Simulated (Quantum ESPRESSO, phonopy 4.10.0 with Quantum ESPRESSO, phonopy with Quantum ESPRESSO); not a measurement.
## RbCl: heat capacity C_V against temperature, fitted and tested on a withheld row

System: RbCl, 1 Rb and 1 Cl in the cell, space group Pm-3m. Cell as run: a = 3.783, b = 3.783, c = 3.783 Å, angles 90.0, 90.0, 90.0°, 2 atoms.

Method: DFT LDA, scalar-relativistic, plane waves, GBRV ultrasoft pseudopotentials (phonopy 4.10.0 with Quantum ESPRESSO 7.5). Settings shared by all rows: cutoff 40 Ry, 3×3×3 k-mesh, fixed occupations, 2×2×2 supercell, displacement 0.02 Å, n displaced cells 2, LO-TO term on. These are harmonic frequencies at zero temperature: anharmonic shifts and linewidths and thermal expansion are left out. The q mesh stands for a supercell only 7.6 Å across, so branches between the solved wavevectors are rough. The structure comes from a database and need not be the phase that is stable at ambient conditions.

Harmonic thermodynamic functions per atom, summed over the density of states scaled to three modes an atom; melting is ignored.

The table, with one value held back:

```tsv
temperature (K)	heat capacity C_V (J/mol-atom/K)
0	0.00
50	13.08
100	20.61
200	?
300	24.39
400	24.63
500	24.74
600	24.80
700	24.84
800	24.86
900	24.88
1000	24.89
```

Q: Fit the rows given and predict the heat capacity C_V at temperature = 200 K.

**Law.** At high temperature the harmonic heat capacity approaches 3R as C_V = 3R (1 − Θ²/20T² + b/T⁴), a parabola in 1/T², with Θ the second-moment Debye temperature. Only rows above 0.85 × 3R are used. In symbols, C_V = c0 + c1 w + c2 w², w = 10⁴/T², with heat capacity C_V in J/mol-atom/K.

**Fit.** Least squares on 8 rows gives c0 = 24.9402, c1 = -5.0137 and c2 = 0.56776.

```tsv
temperature (K)	w	computed	fit	computed − fit
300	0.11111	24.39	24.390	0.000
400	0.0625	24.63	24.629	0.001
500	0.04	24.74	24.741	-0.001
600	0.027778	24.80	24.801	-0.001
700	0.020408	24.84	24.838	0.002
800	0.015625	24.86	24.862	-0.002
900	0.012346	24.88	24.878	0.002
1000	0.01	24.89	24.890	0.000
```

The intercept, 24.94, stands against 3R = 24.94 J/(mol K). From the linear term, Θ = √(−20 × 10⁴ c1 / c0) = 201 K.

**Prediction.** At temperature = 200 K, w = 0.25, so the law predicts 23.722 J/mol-atom/K. The computed value is 23.72 J/mol-atom/K, within one unit of its last digit of the prediction. The row lies beyond the fitted rows, so this is an extrapolation. The miss is of the size of the rounding of the printed values.

[Host names and launcher messages were left out of these logs when they were recorded.]

[Logs are printed without paths, hosts, clocks, repeated set-up lines and the standing remarks that a program may print on its own settings, such as how far it seeks lower states.]

[Hosts, paths, dates, database ids (printed as entryN), source tags and the programs' standing remarks are cut or masked in the printed files.]
